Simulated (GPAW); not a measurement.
## Core-hole calculation of the Al K edge in AlHO2 (delta-AlOOH, Pmn2_1)

Aim: the near-edge shape at the Al K edge of AlHO2 (delta-AlOOH, Pmn2_1), and what the core hole does to it.

Calculated with GPAW 26.7.0; X-ray absorption from dipole matrix elements to empty bands, plane-wave PAW LDA.

Most raw output is cut from this account.

**1. The structure**

The structure is orthorhombic, space group Pmn2_1 (No. 31). The conventional cell has a = 2.832 Å, b = 4.224 Å, c = 4.712 Å, α = 90.00°, β = 90.00°, γ = 90.00°. Nearest to Al lie 6 O at 1.86 to 2.03 Å. Nearest to O lie 1 H at 1.05 Å and 3 Al at 1.96 to 2.03 Å. Nearest to O lie 1 H at 1.50 Å and 3 Al at 1.86 to 1.88 Å. Nearest to H lie 1 O at 1.05 Å. Farther neighbours and most contacts between anions are not listed.

Structure file:

```cif
data_structure
_symmetry_space_group_name_H-M 'Pmn2_1'
_symmetry_Int_Tables_number 31
_cell_length_a 2.8320
_cell_length_b 4.2242
_cell_length_c 4.7125
_cell_angle_alpha 90.000
_cell_angle_beta 90.000
_cell_angle_gamma 90.000
_cell_volume 56.38
loop_
_atom_site_label
_atom_site_type_symbol
_atom_site_symmetry_multiplicity
_atom_site_Wyckoff_symbol
_atom_site_fract_x
_atom_site_fract_y
_atom_site_fract_z
_atom_site_occupancy
Al1 Al 2 a 0.50000 0.27490 0.50000 1
O1 O 2 a 0.50000 0.99920 0.85300 1
O2 O 2 a 0.50000 0.49870 0.15600 1
H1 H 2 a 0.50000 0.19980 0.98340 1
```

**2. Ground state of the crystal**

A plain self-consistent run shows whether there is a gap, which decides the set-up of the core-hole run.

Input file scf.py:

```python
import numpy as np
from ase import Atoms
from ase.parallel import parprint, paropen
from gpaw import GPAW, PW, FermiDirac, Mixer, MixerDif, setup_paths
from gpaw.test import gen
setup_paths.insert(0, '.')
gen('Al', name='nch1s', xcname='LDA', corehole=(1, 0, 0), write_xml=True)
from gpaw.mpi import world
world.barrier()

atoms = Atoms('Al2O4H2',
    cell=[[2.83203, 0, 0],
     [0, 4.22417, 0],
     [0, 0, 4.71247]],
    scaled_positions=[[0.5, 0.2749, 0.5],
     [0, 0.7251, 0],
     [0.5, 0.9992, 0.853],
     [0, 0.0008, 0.353],
     [0.5, 0.4987, 0.156],
     [0, 0.5013, 0.656],
     [0.5, 0.1998, 0.9834],
     [0, 0.8002, 0.4834]],
    pbc=True)
atoms.calc = calc = GPAW(legacy_gpaw=True, mode=PW(500), xc='LDA', setups={0: 'nch1s'},
    kpts={'size': (9, 6, 5), 'gamma': True}, occupations=FermiDirac(0.05),
    charge=0, mixer=Mixer(0.1, 5, 50), maxiter=150,
    convergence={'density': 0.0001}, txt='scf.txt')
energy = atoms.get_potential_energy() + calc.get_reference_energy()
ef = calc.get_fermi_level()
out = dict(energy=energy, fermi=ef, forces=atoms.get_forces().tolist())
parprint(f'all-electron energy {energy:.4f} eV, Fermi level {ef:.4f} eV')
ev = np.array([[calc.get_eigenvalues(k, s) for k in range(len(calc.get_ibz_k_points()))] for s in range(calc.get_number_of_spins())])
out['homo'], out['lumo'], out['counts'] = ev[ev < ef].max(), ev[ev > ef].min(), sorted(set((ev < ef).sum((0, 2)).tolist()))
out['filled'] = (ev[:, 0] < ef).sum(1).tolist()
import json
with paropen('out.json', 'w') as f:
    json.dump(out, f)
```

Started as:

```
OMP_NUM_THREADS=1 mpirun -n 4 gpaw python scf.py
```

Elapsed: 12 s, on 4 MPI ranks of Arm Neoverse V2, shared host; peak memory 0.21 GiB; 48 s of CPU time.

The mesh shows a gap of 5.91 eV, so the hole is first treated in a charged cell, without the excited electron.

**3. Spectrum without a core hole, Al atom 1**

This cheap baseline ignores the attraction of the hole: it shows the absorber's empty states as they are in the ground state. The data set with a hole of occupation 0 only carries the core orbital.

The absorber has 2 O at 1.86 Å, 1 O at 1.88 Å, 2 O at 1.96 Å and 1 O at 2.03 Å (distorted octahedral, site symmetry m).

Input file xas.py:

```python
import numpy as np
from ase import Atoms
from ase.parallel import parprint, paropen
from gpaw import GPAW, PW, FermiDirac, Mixer, MixerDif, setup_paths
from gpaw.test import gen
setup_paths.insert(0, '.')
gen('Al', name='nch1s', xcname='LDA', corehole=(1, 0, 0), write_xml=True)
from gpaw.mpi import world
world.barrier()

atoms = Atoms('Al2O4H2',
    cell=[[2.83203, 0, 0],
     [0, 4.22417, 0],
     [0, 0, 4.71247]],
    scaled_positions=[[0.5, 0.2749, 0.5],
     [0, 0.7251, 0],
     [0.5, 0.9992, 0.853],
     [0, 0.0008, 0.353],
     [0.5, 0.4987, 0.156],
     [0, 0.5013, 0.656],
     [0.5, 0.1998, 0.9834],
     [0, 0.8002, 0.4834]],
    pbc=True)
atoms.calc = calc = GPAW(legacy_gpaw=True, mode=PW(500), xc='LDA', setups={0: 'nch1s'},
    kpts={'size': (9, 6, 5), 'gamma': True}, occupations=FermiDirac(0.02),
    charge=0, mixer=Mixer(0.1, 5, 50), maxiter=150,
    convergence={'density': 0.0001}, txt='scf.txt')
energy = atoms.get_potential_energy() + calc.get_reference_energy()
ef = calc.get_fermi_level()
out = dict(energy=energy, fermi=ef, forces=atoms.get_forces().tolist())
parprint(f'all-electron energy {energy:.4f} eV, Fermi level {ef:.4f} eV')
ev = np.array([[calc.get_eigenvalues(k, s) for k in range(len(calc.get_ibz_k_points()))] for s in range(calc.get_number_of_spins())])
out['homo'], out['lumo'], out['counts'] = ev[ev < ef].max(), ev[ev > ef].min(), sorted(set((ev < ef).sum((0, 2)).tolist()))
out['filled'] = (ev[:, 0] < ef).sum(1).tolist()

from ase.units import Ha
from gpaw.xas import dipole_matrix_elements
nb = int(calc.get_number_of_electrons() / 2) + 37
top = nb
nscf = calc.fixed_density(kpts={'size': (6, 4, 4), 'gamma': True},
    convergence={'eigenstates': 1.0}, txt='nscf.txt')
nscf.diagonalize_full_hamiltonian(nbands=nb)
cell = atoms.cell.array
ops = [cell.T @ U.T @ np.linalg.inv(cell.T) for U in nscf.wfs.kd.symmetry.op_scc]
filled = [16]  # bands filled in the ground state, by spin
E = np.arange(-25, 34, 0.1)
fwhm = np.interp(E, [4, 25], [0.9, 3.5])
Y, X, zero, highest = 0, 0, 1e9, 1e9
for spin in range(nscf.get_number_of_spins()):
    wfs = nscf.wfs
    A = dipole_matrix_elements(wfs.setups[0])
    eps = np.zeros((wfs.kd.nibzkpts, nb))
    d = np.zeros((3, A.shape[1], wfs.kd.nibzkpts, nb), complex)
    for kpt in wfs.kpt_u:
        if kpt.s == spin and 0 in kpt.P_ani:
            eps[kpt.k] = kpt.eps_n * Ha
            d[:, :, kpt.k] = (kpt.weight * wfs.nspins / 2) ** 0.5 * np.inner(A, kpt.P_ani[0])
    world.sum(eps)
    world.sum(d)
    T = np.einsum('amkn,bmkn->abkn', d, d.conj()).real
    T = sum(np.einsum('ai,ijkn,bj->abkn', R, T, R) for R in ops) / len(ops)
    empty = np.ones_like(eps, bool) & (np.arange(nb) >= filled[spin])
    zero, highest = min(zero, eps[empty].min()), min(highest, eps[:, top - 1].min())
    lines = [(eps, T, empty)] if spin == 0 else lines + [(eps, T, empty)]
for eps, T, empty in lines:
    f = np.einsum('aakn->akn', T).reshape(3, -1)
    x = eps.ravel() - zero
    w = np.interp(x, E, fwhm) / 2.35482
    g = np.exp(-0.5 * ((E[:, None] - x) / w) ** 2) / (w * (2 * np.pi) ** 0.5)
    Y = Y + (f * empty.ravel()) @ g.T
    X = X + (f * ~empty.ravel()) @ g.T
out.update(E=E.round(2).tolist(), xas=Y.tolist(), xes=X.tolist(), zero=zero, valid=highest - zero, nk=len(eps), nb=nb)
for i in range(0, len(E), 10):
    parprint(f'{E[i]:7.2f}', *(f'{v:10.3e}' for v in Y[:, i]))
import json
with paropen('out.json', 'w') as f:
    json.dump(out, f)
```

Started as:

```
OMP_NUM_THREADS=1 mpirun -n 4 gpaw python xas.py
```

Elapsed: 82 s, on 4 MPI ranks; peak memory 0.46 GiB; 5.5 min of CPU time.

The Al K spectrum, Al atom 1, no core hole (energy from the lowest empty level; intensity scaled to a mean of 1 over the first 20 eV; polarised curves are means over the symmetry-equivalent atoms):

| E (eV) | isotropic | ε ∥ x | ε ∥ y | ε ∥ z |
| --- | --- | --- | --- | --- |
| -2.00 | 0.00 | 0.00 | 0.00 | 0.00 |
| -1.25 | 0.00 | 0.00 | 0.00 | 0.00 |
| -0.50 | 0.00 | 0.00 | 0.00 | 0.00 |
| 0.25 | 0.00 | 0.00 | 0.00 | 0.00 |
| 1.00 | 0.01 | 0.01 | 0.02 | 0.01 |
| 1.75 | 0.04 | 0.03 | 0.05 | 0.03 |
| 2.50 | 0.16 | 0.09 | 0.21 | 0.18 |
| 3.25 | 0.59 | 0.46 | 0.70 | 0.60 |
| 4.00 | 0.93 | 0.61 | 1.27 | 0.93 |
| 4.75 | 0.87 | 0.53 | 1.20 | 0.88 |
| 5.50 | 0.74 | 0.47 | 0.81 | 0.93 |
| 6.25 | 0.91 | 0.56 | 1.14 | 1.03 |
| 7.00 | 1.16 | 0.75 | 1.19 | 1.55 |
| 7.75 | 1.63 | 1.18 | 1.40 | 2.30 |
| 8.50 | 2.37 | 2.30 | 2.25 | 2.56 |
| 9.25 | 2.75 | 3.19 | 2.91 | 2.14 |
| 10.00 | 2.65 | 3.00 | 2.75 | 2.19 |
| 10.75 | 1.98 | 2.29 | 1.61 | 2.04 |
| 11.50 | 1.20 | 1.58 | 0.73 | 1.28 |
| 12.25 | 0.86 | 1.35 | 0.59 | 0.65 |
| 13.00 | 0.85 | 1.42 | 0.70 | 0.44 |
| 13.75 | 0.87 | 1.43 | 0.72 | 0.47 |
| 14.50 | 0.85 | 1.21 | 0.75 | 0.61 |
| 15.25 | 0.86 | 0.95 | 0.86 | 0.77 |
| 16.00 | 0.86 | 0.78 | 0.94 | 0.85 |
| 16.75 | 0.78 | 0.63 | 0.89 | 0.82 |
| 17.50 | 0.69 | 0.52 | 0.79 | 0.77 |
| 18.25 | 0.67 | 0.49 | 0.70 | 0.81 |
| 19.00 | 0.69 | 0.55 | 0.63 | 0.90 |
| 19.75 | 0.73 | 0.64 | 0.60 | 0.96 |
| 20.50 | 0.75 | 0.69 | 0.60 | 0.94 |
| 21.25 | 0.73 | 0.71 | 0.62 | 0.85 |
| 22.00 | 0.70 | 0.70 | 0.64 | 0.75 |
| 22.75 | 0.67 | 0.69 | 0.65 | 0.67 |
| 23.50 | 0.65 | 0.69 | 0.66 | 0.61 |
| 24.25 | 0.66 | 0.69 | 0.70 | 0.57 |
| 25.00 | 0.69 | 0.71 | 0.79 | 0.59 |
| 25.75 | 0.75 | 0.71 | 0.90 | 0.64 |
| 26.50 | 0.79 | 0.69 | 0.98 | 0.71 |
| 27.25 | 0.78 | 0.64 | 0.98 | 0.73 |
| 28.00 | 0.73 | 0.58 | 0.89 | 0.71 |

Main maxima below 24 eV (height): 4.2 eV (0.96), 9.5 eV (2.77) and 20.3 eV (0.75). A K edge sees empty p states on the absorber.

The same matrix elements for filled bands give the Al K emission of Al atom 1 (ground-state approximation; energy from the lowest empty level, largest value 1):

| E (eV) | emission |
| --- | --- |
| -24.00 | 0.14 |
| -23.25 | 0.10 |
| -22.50 | 0.26 |
| -21.75 | 0.11 |
| -21.00 | 0.00 |
| -20.25 | 0.00 |
| -19.50 | 0.00 |
| -18.75 | 0.00 |
| -18.00 | 0.00 |
| -17.25 | 0.00 |
| -16.50 | 0.00 |
| -15.75 | 0.00 |
| -15.00 | 0.00 |
| -14.25 | 0.00 |
| -13.50 | 0.03 |
| -12.75 | 0.29 |
| -12.00 | 0.36 |
| -11.25 | 0.26 |
| -10.50 | 0.37 |
| -9.75 | 0.68 |
| -9.00 | 0.96 |
| -8.25 | 0.90 |
| -7.50 | 0.55 |
| -6.75 | 0.24 |
| -6.00 | 0.06 |
| -5.25 | 0.00 |
| -4.50 | 0.00 |
| -3.75 | 0.00 |
| -3.00 | 0.00 |
| -2.25 | 0.00 |
| -1.50 | 0.00 |
| -0.75 | 0.00 |
| 0.00 | 0.00 |
| 0.75 | 0.00 |
| 1.50 | 0.00 |
| 2.25 | 0.00 |
| 3.00 | 0.00 |

Emission maxima: -22.4 eV (0.27), -12.4 eV (0.40) and -8.8 eV (1.00).

**4. Reference energy of the supercell**

The photon energy needs a difference of total energies, so the cell and mesh of the coming hole run are first run without a hole.

scf.py: that of step 2 with these lines changed.

```diff
@@ -10,17 +10,41 @@
 
-atoms = Atoms('Al2O4H2',
-    cell=[[2.83203, 0, 0],
-     [0, 4.22417, 0],
-     [0, 0, 4.71247]],
-    scaled_positions=[[0.5, 0.2749, 0.5],
-     [0, 0.7251, 0],
-     [0.5, 0.9992, 0.853],
-     [0, 0.0008, 0.353],
-     [0.5, 0.4987, 0.156],
-     [0, 0.5013, 0.656],
-     [0.5, 0.1998, 0.9834],
-     [0, 0.8002, 0.4834]],
+atoms = Atoms('Al8O16H8',
+    cell=[[0, 4.22417, 4.71247],
+     [0, -4.22417, 4.71247],
+     [5.66406, -4.22417, 0]],
+    scaled_positions=[[0.51245, 0.98755, 0.25],
+     [0.01245, 0.48755, 0.25],
+     [0.26245, 0.23755, 0.75],
+     [0.76245, 0.73755, 0.75],
+     [0.36255, 0.63745, 0],
+     [0.86255, 0.13745, 0],
+     [0.11255, 0.88745, 0.5],
+     [0.61255, 0.38745, 0.5],
+     [0.0511, 0.8019, 0.25],
+     [0.5511, 0.3019, 0.25],
+     [0.8011, 0.0519, 0.75],
+     [0.3011, 0.5519, 0.75],
+     [0.1769, 0.1761, 0],
+     [0.6769, 0.6761, 0],
+     [0.9269, 0.4261, 0.5],
+     [0.4269, 0.9261, 0.5],
+     [0.45235, 0.70365, 0.25],
+     [0.95235, 0.20365, 0.25],
+     [0.20235, 0.95365, 0.75],
+     [0.70235, 0.45365, 0.75],
+     [0.57865, 0.07735, 0],
+     [0.07865, 0.57735, 0],
+     [0.32865, 0.32735, 0.5],
+     [0.82865, 0.82735, 0.5],
+     [0.7166, 0.2668, 0.25],
+     [0.2166, 0.7668, 0.25],
+     [0.4666, 0.5168, 0.75],
+     [0.9666, 0.0168, 0.75],
+     [0.6418, 0.8416, 0],
+     [0.1418, 0.3416, 0],
+     [0.3918, 0.0916, 0.5],
+     [0.8918, 0.5916, 0.5]],
     pbc=True)
 atoms.calc = calc = GPAW(legacy_gpaw=True, mode=PW(500), xc='LDA', setups={0: 'nch1s'},
-    kpts={'size': (9, 6, 5), 'gamma': True}, occupations=FermiDirac(0.05),
+    kpts={'size': (3, 3, 3), 'gamma': True}, occupations=FermiDirac(0.02),
     charge=0, mixer=Mixer(0.1, 5, 50), maxiter=150,
```

Started as:

```
OMP_NUM_THREADS=1 mpirun -n 4 gpaw python scf.py
```

Elapsed: 71 s, on 4 MPI ranks; peak memory 0.41 GiB; 4.7 min of CPU time.

Reference energy: -85397.877 eV with the cores included.

**5. Spectrum with FCH, Al atom 1**

The holes are 6.3 Å apart. In GPAW the data set carries the hole's charge, so charge=0 means a charged cell and charge=-1 a neutral one. The excited electron is left out and a uniform background balances the charge. After the field has converged, empty bands are computed with the density fixed and the dipole matrix elements are summed.

xas.py: that of step 3 with these lines changed.

```diff
@@ -6,3 +6,3 @@
 setup_paths.insert(0, '.')
-gen('Al', name='nch1s', xcname='LDA', corehole=(1, 0, 0), write_xml=True)
+gen('Al', name='fch1s', xcname='LDA', corehole=(1, 0, 1), write_xml=True)
 from gpaw.mpi import world
@@ -10,17 +10,41 @@
 
-atoms = Atoms('Al2O4H2',
-    cell=[[2.83203, 0, 0],
-     [0, 4.22417, 0],
-     [0, 0, 4.71247]],
-    scaled_positions=[[0.5, 0.2749, 0.5],
-     [0, 0.7251, 0],
-     [0.5, 0.9992, 0.853],
-     [0, 0.0008, 0.353],
-     [0.5, 0.4987, 0.156],
-     [0, 0.5013, 0.656],
-     [0.5, 0.1998, 0.9834],
-     [0, 0.8002, 0.4834]],
+atoms = Atoms('Al8O16H8',
+    cell=[[0, 4.22417, 4.71247],
+     [0, -4.22417, 4.71247],
+     [5.66406, -4.22417, 0]],
+    scaled_positions=[[0.51245, 0.98755, 0.25],
+     [0.01245, 0.48755, 0.25],
+     [0.26245, 0.23755, 0.75],
+     [0.76245, 0.73755, 0.75],
+     [0.36255, 0.63745, 0],
+     [0.86255, 0.13745, 0],
+     [0.11255, 0.88745, 0.5],
+     [0.61255, 0.38745, 0.5],
+     [0.0511, 0.8019, 0.25],
+     [0.5511, 0.3019, 0.25],
+     [0.8011, 0.0519, 0.75],
+     [0.3011, 0.5519, 0.75],
+     [0.1769, 0.1761, 0],
+     [0.6769, 0.6761, 0],
+     [0.9269, 0.4261, 0.5],
+     [0.4269, 0.9261, 0.5],
+     [0.45235, 0.70365, 0.25],
+     [0.95235, 0.20365, 0.25],
+     [0.20235, 0.95365, 0.75],
+     [0.70235, 0.45365, 0.75],
+     [0.57865, 0.07735, 0],
+     [0.07865, 0.57735, 0],
+     [0.32865, 0.32735, 0.5],
+     [0.82865, 0.82735, 0.5],
+     [0.7166, 0.2668, 0.25],
+     [0.2166, 0.7668, 0.25],
+     [0.4666, 0.5168, 0.75],
+     [0.9666, 0.0168, 0.75],
+     [0.6418, 0.8416, 0],
+     [0.1418, 0.3416, 0],
+     [0.3918, 0.0916, 0.5],
+     [0.8918, 0.5916, 0.5]],
     pbc=True)
-atoms.calc = calc = GPAW(legacy_gpaw=True, mode=PW(500), xc='LDA', setups={0: 'nch1s'},
-    kpts={'size': (9, 6, 5), 'gamma': True}, occupations=FermiDirac(0.02),
+atoms.calc = calc = GPAW(legacy_gpaw=True, mode=PW(500), xc='LDA', setups={0: 'fch1s'},
+    kpts={'size': (3, 3, 3), 'gamma': True}, occupations=FermiDirac(0.02),
     charge=0, mixer=Mixer(0.1, 5, 50), maxiter=150,
@@ -37,11 +61,10 @@
 from gpaw.xas import dipole_matrix_elements
-nb = int(calc.get_number_of_electrons() / 2) + 37
-top = nb
-nscf = calc.fixed_density(kpts={'size': (6, 4, 4), 'gamma': True},
-    convergence={'eigenstates': 1.0}, txt='nscf.txt')
-nscf.diagonalize_full_hamiltonian(nbands=nb)
+nb = int(calc.get_number_of_electrons() / 2) + 137
+top, nb = nb, nb + 8 + nb // 12
+nscf = calc.fixed_density(kpts={'size': (3, 3, 3), 'gamma': True}, nbands=nb,
+    convergence={'bands': top, 'eigenstates': 1e-5}, maxiter=60, txt='nscf.txt')
 cell = atoms.cell.array
 ops = [cell.T @ U.T @ np.linalg.inv(cell.T) for U in nscf.wfs.kd.symmetry.op_scc]
-filled = [16]  # bands filled in the ground state, by spin
-E = np.arange(-25, 34, 0.1)
+filled = [64]  # bands filled in the ground state, by spin
+E = np.arange(-6, 34, 0.1)
 fwhm = np.interp(E, [4, 25], [0.9, 3.5])
```

Started as:

```
OMP_NUM_THREADS=1 mpirun -n 4 gpaw python xas.py
```

The job ended after 3.8 min (4 MPI ranks; peak memory 0.61 GiB; 15 min of CPU time).

The Al K spectrum, Al atom 1, full core hole (charged cell) (energy from the lowest empty level; intensity scaled to a mean of 1 over the first 20 eV; polarised curves are means over the symmetry-equivalent atoms):

| E (eV) | isotropic | ε ∥ x | ε ∥ y | ε ∥ z |
| --- | --- | --- | --- | --- |
| -2.0 | 0.00 | 0.00 | 0.00 | 0.00 |
| -1.0 | 0.00 | 0.00 | 0.00 | 0.00 |
| 0.0 | 0.03 | 0.00 | 0.07 | 0.01 |
| 1.0 | 0.22 | 0.00 | 0.53 | 0.14 |
| 2.0 | 0.12 | 0.05 | 0.23 | 0.10 |
| 3.0 | 2.58 | 0.92 | 3.15 | 3.67 |
| 4.0 | 3.79 | 3.94 | 3.66 | 3.77 |
| 5.0 | 1.45 | 1.62 | 1.13 | 1.60 |
| 6.0 | 1.91 | 2.32 | 1.52 | 1.88 |
| 7.0 | 2.06 | 2.87 | 1.74 | 1.58 |
| 8.0 | 1.67 | 2.41 | 1.40 | 1.21 |
| 9.0 | 1.06 | 1.20 | 1.18 | 0.80 |
| 10.0 | 0.69 | 0.66 | 0.73 | 0.67 |
| 11.0 | 0.48 | 0.51 | 0.34 | 0.59 |
| 12.0 | 0.33 | 0.47 | 0.20 | 0.31 |
| 13.0 | 0.36 | 0.53 | 0.31 | 0.23 |
| 14.0 | 0.44 | 0.54 | 0.44 | 0.33 |
| 15.0 | 0.49 | 0.45 | 0.55 | 0.48 |
| 16.0 | 0.51 | 0.38 | 0.56 | 0.58 |
| 17.0 | 0.50 | 0.34 | 0.54 | 0.61 |
| 18.0 | 0.50 | 0.33 | 0.54 | 0.64 |
| 19.0 | 0.52 | 0.39 | 0.50 | 0.67 |
| 20.0 | 0.53 | 0.48 | 0.43 | 0.67 |
| 21.0 | 0.52 | 0.52 | 0.43 | 0.60 |
| 22.0 | 0.50 | 0.51 | 0.49 | 0.50 |
| 23.0 | 0.49 | 0.50 | 0.56 | 0.43 |
| 24.0 | 0.51 | 0.50 | 0.62 | 0.42 |
| 25.0 | 0.54 | 0.51 | 0.68 | 0.44 |
| 26.0 | 0.56 | 0.50 | 0.71 | 0.48 |
| 27.0 | 0.55 | 0.47 | 0.67 | 0.50 |
| 28.0 | 0.49 | 0.42 | 0.57 | 0.49 |

Main maxima below 24 eV (height): 0.9 eV (0.23), 3.6 eV (4.37) and 6.7 eV (2.09). 

The hole costs E(hole) − E(ground) = 1557.18 eV, and the lowest empty level of the hole cell on the spectrum's mesh lies at 10.31 eV, which puts the zero at 1567.49 eV. One term is added: -13.88 eV, since the hole is spin-paired here and a spin-polarised one costs that much less in the free atom (computed apart). The photon energy is then 1553.61 eV. The tabulated edge of the element is 1559 eV. The functional and the charged cell's background leave an error in such absolute values: in the free atom LDA prices this hole 7.2 eV below PBE (computed apart), and PBE is itself good to a few eV.

(Continued in part 2 of 2.)

[Logs are printed without paths, hosts, clocks, repeated set-up lines and the standing remarks that a program may print on its own settings, such as how far it seeks lower states.]

[Hosts, paths, dates, database ids (printed as entryN), source tags and the programs' standing remarks are cut or masked in the printed files.]

[Lists of maxima count a maximum above −3 eV only where it reaches 4 % of the highest in the window and stands out from its surroundings by 2 % of it (1.5 % where it reaches 55 %); shoulders and weaker maxima are passed over, and of the rest the first, up to two pre-edge ones and the few strongest are named.]
